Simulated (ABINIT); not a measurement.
CdS (Greenockite), treated twice.

The database entry behind the starting cell differs from later determinations by our own check (about 0.35 % long), so it need not match the best structure at ambient conditions.

```
Cd S
1.0
     4.15000    0.00000    0.00000
    -2.07500    3.59401    0.00000
     0.00000    0.00000    6.73700
Cd S
2 2
Direct
  0.33333 0.66667 0.00000
  0.66667 0.33333 0.50000
  0.33333 0.66667 0.37500
  0.66667 0.33333 0.87500
```

The cell and positions come from the Crystallography Open Database and are kept as given unless a step says otherwise.

The first (ABINIT, G0W0 on PBE, norm-conserving files, 3×3×2 mesh, 67 bands, screening to 87.1 eV, Godby-Needs plasmon pole) moved the gap on the mesh from 1.20 eV to 2.12 eV.

What gap does the second give (ABINIT, self-consistent COHSEX on PBE, norm-conserving files, 3×3×2 mesh, 67 bands, screening to 87.1 eV, static, carried to self-consistency)?

3.10 eV, that is +0.99 eV from the first. The static self-energy lacks the factor Z, and iterating it weakens the screening, so it overshoots.

The 3×3×2 mesh is coarse for this cell, which bears on the long-range parts of exchange and screening.

In the updated screening the q = 0 part is built from Kohn-Sham bands under a rigid shift, the other q from the quasiparticle levels.

Wall times in the study that this comes from, which may hold more runs than are used here (ABINIT, PBE, CdS, 4 atoms, cutoff 47 Ha), all on 4 MPI ranks of Arm Neoverse V1, shared host:

| run | k-mesh | bands | screening cutoff | frequencies | runs | wall time |
| --- | --- | --- | --- | --- | --- | --- |
| SCF | 6×6×4 | – | – | – | 1 | 1.9 min |
| states at fixed density | 3×3×2 | 73 | – | – | 1 | 50 s |
| screening | 3×3×2 | 67 | 3.2 Ha | plasmon pole | 1 | 23 s |
| G0W0 self-energy | 3×3×2 | 67 | 3.2 Ha | plasmon pole | 1 | 4.8 s |
| self-consistent COHSEX self-energy, one cycle | 3×3×2 | 67 | 3.2 Ha | – | 8 | 70 to 71 s each |
| screening, one cycle | 3×3×2 | 67 | 3.2 Ha | – | 14 | 11 to 15 s each |

Each time is that of one step. Some steps read the files of earlier runs, which need not all be listed here.

[Paths, hosts, dates, memory and timing lines, banners, echoed tables and standing remarks are left out of the program output.]

[Logs are printed without paths, hosts, clocks, repeated set-up lines and the standing remarks that a program may print on its own settings, such as how far it seeks lower states.]

[Runs of the session that timed out or met a known fault of the program may be left out.]

[Hosts, paths, dates, database ids (printed as entryN), source tags and the programs' standing remarks are cut or masked in the printed files.]

[G0W0 gaps are taken among the corrected bands and points alone; a level outside them can change the order at an edge.]

[Where the unnamed code stands beside ABINIT at settings called matched, ABINIT's density can come from a denser mesh and the files from another edition; pairs whose starting gaps differed by over 0.03 eV were left out, so agreement reads better than it is.]
